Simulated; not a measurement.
## LiF (Fm-3m): In_Li, q = 0

How does the lattice of LiF (Fm-3m) respond to In_Li at charge 0, and which states lie at the filling edge? The model is a cell of 54 host atoms with 1 Li taken out and 1 In put in.

Main program and level: unnamed code; plane-wave PAW DFT, PBEsol; relaxation and single points of a defect supercell.

## Step 1: Starting point

The cell holds 54 atoms: 26 Li, 27 F and 1 In. Cell: a = 8.499 Å, b = 8.499 Å, c = 8.499 Å, α = 60.0°, β = 60.0°, γ = 60.0°. It derives from LiF (space group Fm-3m). Nearest the centre at fractional (0.667, 0.667, 0.333): In51 at 0.00 Å, F28 at 2.00 Å, F34 at 2.00 Å, F32 at 2.00 Å, F44 at 2.00 Å, F46 at 2.00 Å, F50 at 2.00 Å, Li13 at 2.83 Å.

Coordinates:

```xyz
54
Lattice="0.0000 6.0099 6.0099 6.0099 0.0000 6.0099 6.0099 6.0099 0.0000" Properties=species:S:1:pos:R:3 pbc="T T T"
Li    0.0000    0.0000    0.0000
F     2.0033    2.0033    2.0033
Li    2.0033    2.0033    0.0000
F     4.0066    4.0066    2.0033
Li    4.0066    4.0066    0.0000
F     6.0099    6.0099    2.0033
Li    2.0033    0.0000    2.0033
F     4.0066    2.0033    4.0066
Li    4.0066    2.0033    2.0033
F     6.0099    4.0066    4.0066
Li    6.0099    4.0066    2.0033
F     8.0132    6.0099    4.0066
Li    4.0066    0.0000    4.0066
F     6.0099    2.0033    6.0099
Li    6.0099    2.0033    4.0066
F     8.0132    4.0066    6.0099
Li    8.0132    4.0066    4.0066
F    10.0165    6.0099    6.0099
Li    0.0000    2.0033    2.0033
F     2.0033    4.0066    4.0066
Li    2.0033    4.0066    2.0033
F     4.0066    6.0099    4.0066
Li    4.0066    6.0099    2.0033
F     6.0099    8.0132    4.0066
Li    2.0033    2.0033    4.0066
F     4.0066    4.0066    6.0099
Li    4.0066    4.0066    4.0066
F     6.0099    6.0099    6.0099
Li    6.0099    6.0099    4.0066
F     8.0132    8.0132    6.0099
Li    4.0066    2.0033    6.0099
F     6.0099    4.0066    8.0132
Li    6.0099    4.0066    6.0099
F     8.0132    6.0099    8.0132
Li    8.0132    6.0099    6.0099
F    10.0165    8.0132    8.0132
Li    0.0000    4.0066    4.0066
F     2.0033    6.0099    6.0099
Li    2.0033    6.0099    4.0066
F     4.0066    8.0132    6.0099
Li    4.0066    8.0132    4.0066
F     6.0099   10.0165    6.0099
Li    2.0033    4.0066    6.0099
F     4.0066    6.0099    8.0132
Li    4.0066    6.0099    6.0099
F     6.0099    8.0132    8.0132
Li    6.0099    8.0132    6.0099
F     8.0132   10.0165    8.0132
Li    4.0066    4.0066    8.0132
F     6.0099    6.0099   10.0165
In    6.0099    6.0099    8.0132
F     8.0132    8.0132   10.0165
Li    8.0132    8.0132    8.0132
F    10.0165   10.0165   10.0165
```

Screening for the image-charge correction: ε∞ = 2.09, ε0 = 9.46, from a response run on this crystal (DFPT, PBEsol) at that run's own cell.

The cell's shortest repeat is 8.5 Å.

## Step 2: Geometry, PBEsol

Random displacements of about 0.05 Å break the site symmetry at the start, so that the relaxation can reach a distorted minimum if there is one. Forces are taken at one point at (¼, ¼, ¼).

q0.relax/input.yaml reads:

```yaml
crystal:
  lattice:
    - [0.0, 2.00329385, 2.00329385]
    - [2.00329385, 0.0, 2.00329385]
    - [2.00329385, 2.00329385, 0.0]
  atoms:
    - { symbol: Li, position: [0.0, 0.0, 0.0] }
    - { symbol: F, position: [0.5, 0.5, 0.5] }
  supercell: [3, 3, 3]
  defects: [{ substitution: { at: 50, symbol: In } }]
basis:
  ecutwfc: 420
  xc_grid: 2
hamiltonian:
  xc: pbesol
  pseudopotentials: { kind: paw, paw: { folder: soft_1 }, xc_functional: pbe }
kpoints:
  mp_grid: { grid: [1, 1, 1], shift: [0.25, 0.25, 0.25] }
scf:
  occupations: { method: fixed }
  max_iter: 100
output:
  forces: true
  charged_corrections: { epsilon: 2.09, static_epsilon: 9.46 }
relax:
  f_tol: 0.02
  max_steps: 80
  random_displacement: { amplitude: 0.05, seed: 7811 }
checkpoint:
  write: "../q0.relax.run"
  compress: false
  write_wavefunctions: true
  write_every: 100000
```

The run is started by

```
$ dft run input.yaml --threads 4 --pin off --max-ram 7536MiB --backend cpu --events-out ev --progress --plain --runs-dir out
```

Numbers of over 12 decimals in the logs are rounded to 6 here.

The log of the run:

```text
[... repeated set-up lines and file paths are left out, and long positions are rounded to six places ...]
Engine: dft, aarch64-unknown-linux-gnu
Pseudopotentials: kind: paw
Pseudopotential: Li, paw, valence charge 3, recommended cutoff 420 eV (normal), soft_1/Li.paw
Pseudopotential: F, paw, valence charge 7, recommended cutoff 420 eV (normal), soft_1/F.paw
Pseudopotential: In, paw, valence charge 13, recommended cutoff 420 eV (normal), soft_1/In.paw
Functional definition: PBEsol
  exchange = pbesol_x
  correlation = pbesol_c
Crystal: 54 atoms, lattice volume = 434.138 Å³
Basis set: ecut = 420 eV, 8441 PW (Γ), exchange–correlation on 120×120×120 points (8 copies of the dense FFT grid, shifted against one another)
Bands: 194, of which v1, the nominal top of the filled ones, is band 140 counted from 1 (139 counted from 0)
Symmetry: 1 space group operations
k-points: 1
Non-local potential: Li, projectors of the file, l = 0: 3, l = 1: 2, l = 2: 1
Non-local potential: F, projectors of the file, l = 0: 2, l = 1: 2, l = 2: 1
Non-local potential: In, projectors of the file, l = 0: 2, l = 1: 2, l = 2: 2, l = 3: 1
PAW form: soft (Blöchl's): semilocal exchange-correlation on the pseudo side does not see the compensation charge
PAW frozen core: F, regenerated for the run's functional, and the local potential with it (the file was generated under x = pbe(κ = 0.804, μ = 0.219515), c = pbe(β = 0.066725))
PAW frozen core: In, regenerated for the run's functional, and the local potential with it (the file was generated under x = pbe(κ = 0.804, μ = 0.219515), c = pbe(β = 0.066725))
PAW one-centre angular grid: Li, 110 points (default); XC on 64 Gauss nodes
PAW one-centre angular grid: F, 110 points (default); XC on 64 Gauss nodes
PAW one-centre angular grid: In, 590 points (default); XC on 64 Gauss nodes
Initial density: superposition of atomic densities (chi_scale 0.1, normalization cell, long waves kept (reshape's long-wave potential 0.52 eV rms))
Initial wavefunctions: pseudopotential atomic-orbital guess
Functional: x = pbesol(κ = 0.804, μ = 0.123457), c = pbesol(β = 0.046)
SCF iter   1: F=—  HF=-32492.388738 eV  |F-HF|=—  |Δ(HF+E_count)|=         —  Δρ=7.82e-2  dr2=2.44e1  ethr=3.10e-3  ⟨swp⟩=4.0  Hψ=614  notcnv=0  defer=52
preconditioner: auto → Resta (q_TF=auto, 2.536 Å⁻¹)  ε∞=2.8  [insulator: Δε(μ)=3.180 eV  Ē_g=19.542 eV  n_scr=112 (ndim 8)  ℏωp=26.6 eV  f_vac=0.000  ε∞_Penn≈2.8]
SCF iter   2: F=—  HF=-32487.849514 eV  |F-HF|=—  |Δ(HF+E_count)|=    4.54e0  Δρ=3.59e-2  dr2=4.15e0  ethr=3.10e-3  ⟨swp⟩=3.0  Hψ=300  notcnv=0  defer=47
SCF iter   3: F=—  HF=-32487.857710 eV  |F-HF|=—  |Δ(HF+E_count)|=   8.20e-3  Δρ=1.36e-2  dr2=5.81e-1  ethr=1.48e-3  ⟨swp⟩=2.0  Hψ=293  notcnv=0  defer=50
SCF iter   4: F=—  HF=-32487.838409 eV  |F-HF|=—  |Δ(HF+E_count)|=   1.93e-2  Δρ=3.39e-3  dr2=4.38e-2  ethr=2.08e-4  ⟨swp⟩=2.0  Hψ=247  notcnv=0  defer=51
SCF iter   5: F=—  HF=-32487.847664 eV  |F-HF|=—  |Δ(HF+E_count)|=   9.26e-3  Δρ=9.03e-4  dr2=2.32e-3  ethr=1.56e-5  ⟨swp⟩=2.0  Hψ=235  notcnv=0  defer=52
SCF iter   6: F=—  HF=-32487.850439 eV  |F-HF|=—  |Δ(HF+E_count)|=   2.78e-3  Δρ=5.66e-4  dr2=8.23e-4  ethr=8.28e-7  ⟨swp⟩=2.0  Hψ=264  notcnv=0  defer=52
SCF iter   7: F=—  HF=-32487.850252 eV  |F-HF|=—  |Δ(HF+E_count)|=   1.87e-4  Δρ=8.38e-5  dr2=2.49e-5  ethr=2.94e-7  ⟨swp⟩=2.0  Hψ=262  notcnv=0  defer=52
SCF iter   8: F=-32487.850263 eV  HF=-32487.850264 eV  |F-HF|=1.04e-6  |Δ(HF+E_count)|=   1.25e-5  Δρ=2.62e-5  dr2=2.30e-6  ethr=3.57e-9  ⟨swp⟩=4.0  Hψ=520  notcnv=0
SCF 1 converged in 8 iterations: F = -32487.850263 eV  dr2 = 2.30e-6
  greatest PAW one-centre occupation: 1.000 electrons in one spin orbital (limit 2), on the Li atom at site 52 (counted from 0), in its partial waves of l = 0
relax step   1: F+E_penalty+E_count = -32487.85026331 eV  Δ(F+E_penalty+E_count) = +0.000e0 eV  max|allowed force component| = 5.683e0 eV/Å  Δτ_max = 0.0000 Å  (8 SCF iters, dr2 threshold 1.00e-5 eV, accepted)
[... the SCF cycles and remarks between the steps are left out from here to the last step ...]
relax step   2: F+E_penalty+E_count = -32491.85797457 eV  Δ(F+E_penalty+E_count) = -4.008e0 eV  max|allowed force component| = 2.421e0 eV/Å  Δτ_max = 0.1866 Å  (6 SCF iters, dr2 threshold 1.00e-4 eV, accepted)
relax step   3: F+E_penalty+E_count = -32492.89760517 eV  Δ(F+E_penalty+E_count) = -1.040e0 eV  max|allowed force component| = 4.004e-1 eV/Å  Δτ_max = 0.1757 Å  (6 SCF iters, dr2 threshold 1.00e-4 eV, accepted)
relax step   4: F+E_penalty+E_count = -32492.92133137 eV  Δ(F+E_penalty+E_count) = -2.373e-2 eV  max|allowed force component| = 1.066e-1 eV/Å  Δτ_max = 0.0376 Å  (5 SCF iters, dr2 threshold 1.00e-5 eV, accepted)
relax step   5: F+E_penalty+E_count = -32492.93954422 eV  Δ(F+E_penalty+E_count) = -1.821e-2 eV  max|allowed force component| = 2.387e-2 eV/Å  Δτ_max = 0.0209 Å  (6 SCF iters, dr2 threshold 7.10e-7 eV, accepted)
SCF iter   1: F=—  HF=-32492.940295 eV  |F-HF|=—  |Δ(HF+E_count)|=         —  Δρ=4.85e-4  dr2=7.29e-4  ethr=2.45e-6  ⟨swp⟩=4.0  Hψ=358  notcnv=0  defer=51
SCF iter   2: F=—  HF=-32492.940326 eV  |F-HF|=—  |Δ(HF+E_count)|=   3.16e-5  Δρ=2.54e-4  dr2=2.17e-4  ethr=2.60e-7  ⟨swp⟩=1.0  Hψ=202  notcnv=0  defer=50
SCF iter   3: F=—  HF=-32492.940321 eV  |F-HF|=—  |Δ(HF+E_count)|=   5.82e-6  Δρ=7.06e-5  dr2=1.43e-5  ethr=7.73e-8  ⟨swp⟩=2.0  Hψ=270  notcnv=0  defer=50
SCF iter   4: F=—  HF=-32492.940727 eV  |F-HF|=—  |Δ(HF+E_count)|=   4.07e-4  Δρ=1.99e-5  dr2=1.03e-6  ethr=5.11e-9  ⟨swp⟩=2.0  Hψ=257  notcnv=0  defer=50
SCF iter   5: F=—  HF=-32492.940728 eV  |F-HF|=—  |Δ(HF+E_count)|=   2.47e-7  Δρ=6.12e-6  dr2=1.02e-7  ethr=3.67e-10  ⟨swp⟩=2.0  Hψ=255  notcnv=0  defer=50
SCF iter   6: F=-32492.940728 eV  HF=-32492.940728 eV  |F-HF|=1.47e-8  |Δ(HF+E_count)|=   5.60e-8  Δρ=3.07e-6  dr2=2.38e-8  ethr=3.57e-11  ⟨swp⟩=3.0  Hψ=478  notcnv=0
SCF 6 converged in 6 iterations: F = -32492.940728 eV  dr2 = 2.38e-8
relax step   6: F+E_penalty+E_count = -32492.94072774 eV  Δ(F+E_penalty+E_count) = -1.184e-3 eV  max|allowed force component| = 1.112e-2 eV/Å  Δτ_max = 0.0041 Å  (6 SCF iters, accepted)
NSCF: frozen V_eff on 1 k-points
the band table was solved once a step of the walk had ended and its energy, with any forces and stress, was formed, with the checks that follow a solve (943 applications of the Hamiltonian). They found nothing against the state; [...]
SCF converged after 6 iterations
Free energy (F): -32492.940728 eV
Harris-Foulkes:  -32492.940728 eV  (|F-HF|=1.47e-8)
Internal energy: -32492.940728 eV  (E = F + TS)
E sigma→0 (E₀):  -32492.940728 eV
Fermi energy:    6.185705 eV
--- Per-component energies (eV) ---
  E_band       = -2965.070368
  E_kinetic    = 6040.795489
  E_local      = -18085.151772  (includes V_loc(G=0)·N_el)
  E_nonlocal   = 2191.946405
  E_hartree    = 6317.771999
  E_xc         = -2458.234725
  E_vxc        = -3082.008630  (∫ρ·V_xc dr)
  E_paw        = -10075.587841  (= ΣΔE_a)
  E_vpaw       = -2666.233037  (= ΣTr[D̂ρ^β])
  E_aug_tail   = 0.026596  (compensation charges beyond the density's cutoff)
  E_ewald      = -16425.888733
  E_core_change = 1.381855  (= ΣΔE_core)
  E_smearing   = -0.000000  (= −TS)
  E_closure    = -0.000000  (closes the sum)
  Σ components = -32492.940728   (vs F -32492.940728, Δ=0.00e0)
--- Forces (eV/Å), atoms counted from 1 ---
  atom   1  Li    -0.00191746    -0.00226874     0.00044326
  atom   2  F     -0.00304028    -0.00007958     0.00003257
  [... 25 atoms left out ...]
  atom  28  F     -0.00911818    -0.00530566    -0.00128549
  [... 3 atoms left out ...]
  atom  32  F     -0.00422922     0.00383184    -0.00005225
  [... 1 atom left out ...]
  atom  34  F      0.00257061    -0.00523660    -0.00167626
  atom  35  Li     0.00340932     0.00343003     0.00832023
  [... 8 atoms left out ...]
  atom  44  F      0.00597332     0.00325862    -0.00418331
  [... 1 atom left out ...]
  atom  46  F     -0.00041887     0.00026046    -0.01030456
  atom  47  Li     0.00389661    -0.00553223     0.00822441
  [... 2 atoms left out ...]
  atom  50  F      0.00373531     0.00654033    -0.00572170
  atom  51  In    -0.00527377    -0.00452725     0.00573606
  [... 1 atom left out ...]
  atom  53  Li    -0.00349086     0.00036773     0.00285132
  [... 1 atom left out ...]
  max |Σ_I F_I| component: 6.23e-5 eV/Å
--- Band table (eV) ---
  k-point 0: bands = ["-38.5755", "-38.5547", "-38.5473", "-38.5467", [... 186 left out ...] "18.9604", "19.1235", "19.1849", "19.1895"]
--- Relaxed structure (6 steps of the walk, 6 accepted, 0 SCFs on fresh bases) ---
  F+E_penalty+E_count = -32492.94072774 eV   max|allowed force component| = 1.112e-2 eV/Å
  atoms:
    - { symbol: Li, position: [0.006725, 0.006100, -0.006443] }
    - { symbol: F, position: [0.166587, 0.166484, 0.166267] }
    [... 25 atoms left out ...]
    - { symbol: F, position: [0.473490, 0.473601, 0.526776] }
    [... 3 atoms left out ...]
    - { symbol: F, position: [0.473673, 0.859424, 0.140556] }
    [... 1 atom left out ...]
    - { symbol: F, position: [0.475126, 0.859172, 0.525683] }
    - { symbol: Li, position: [0.323708, 0.665860, 0.676034] }
    [... 8 atoms left out ...]
    - { symbol: F, position: [0.859640, 0.473910, 0.139522] }
    [... 1 atom left out ...]
    - { symbol: F, position: [0.860337, 0.474781, 0.525318] }
    - { symbol: Li, position: [0.666579, 0.323130, 0.676323] }
    [... 2 atoms left out ...]
    - { symbol: F, position: [0.859104, 0.859347, 0.140353] }
    - { symbol: In, position: [0.666589, 0.665828, 0.333543] }
    [... 1 atom left out ...]
    - { symbol: Li, position: [0.666677, 0.666598, 0.675829] }
    [... 1 atom left out ...]
```

Wall time 22 s (4 threads of Arm Neoverse V1, shared host); peak memory 0.83 GiB; 82 s of CPU time.

Relaxation path:

```
step  energy less that of the first step (eV)  largest force component (eV/Å)
   1                                   0.0000                          5.6832
   2                                  -4.0077                          2.4209
   3                                  -5.0473                          0.4004
   4                                  -5.0711                          0.1066
   5                                  -5.0893                          0.0239
   6                                  -5.0905                          0.0111
```

The atoms that moved most (Å, from the sites as typed, ahead of the random displacement, the mean shift of all atoms taken out):

```
atom      dx      dy      dz  length
 F44  -0.317  -0.004   0.002   0.317
 F28   0.005   0.002  -0.317   0.317
 F46   0.003   0.315   0.012   0.315
 F32   0.003  -0.315   0.000   0.315
 F34   0.312   0.005   0.007   0.313
 F50   0.001  -0.003   0.312   0.312
Li47   0.000   0.058  -0.061   0.084
Li35   0.054  -0.001  -0.062   0.082
```

The largest force component ends at 0.0111 eV/Å, within the tolerance of 0.02 eV/Å. The energy fell by 5.09 eV, counted from the randomly displaced start.

Neighbours of In51 at the end:

```csv
atom,distance (Å)
F28,2.316
F34,2.317
F46,2.317
F32,2.319
F44,2.319
F50,2.320
Li45,2.909
Li33,2.912
Li49,2.912
Li35,2.913
Li53,2.913
Li47,2.913
Li9,2.913
Li15,2.914
Li13,2.915
Li37,2.915
```

(Part 1 of 2 ends here.)

[Logs are printed without paths, hosts, clocks, repeated set-up lines and the standing remarks that a program may print on its own settings, such as how far it seeks lower states.]

[Hosts, paths, dates, database ids (printed as entryN), source tags and the programs' standing remarks are cut or masked in the printed files.]

[A defect's name tells the site on which it was built; relaxed atoms can leave that site.]

[For some hosts the program warned that the k-mesh of the response run may be too coarse for force constants and the static dielectric constant; such warnings are not shown here.]
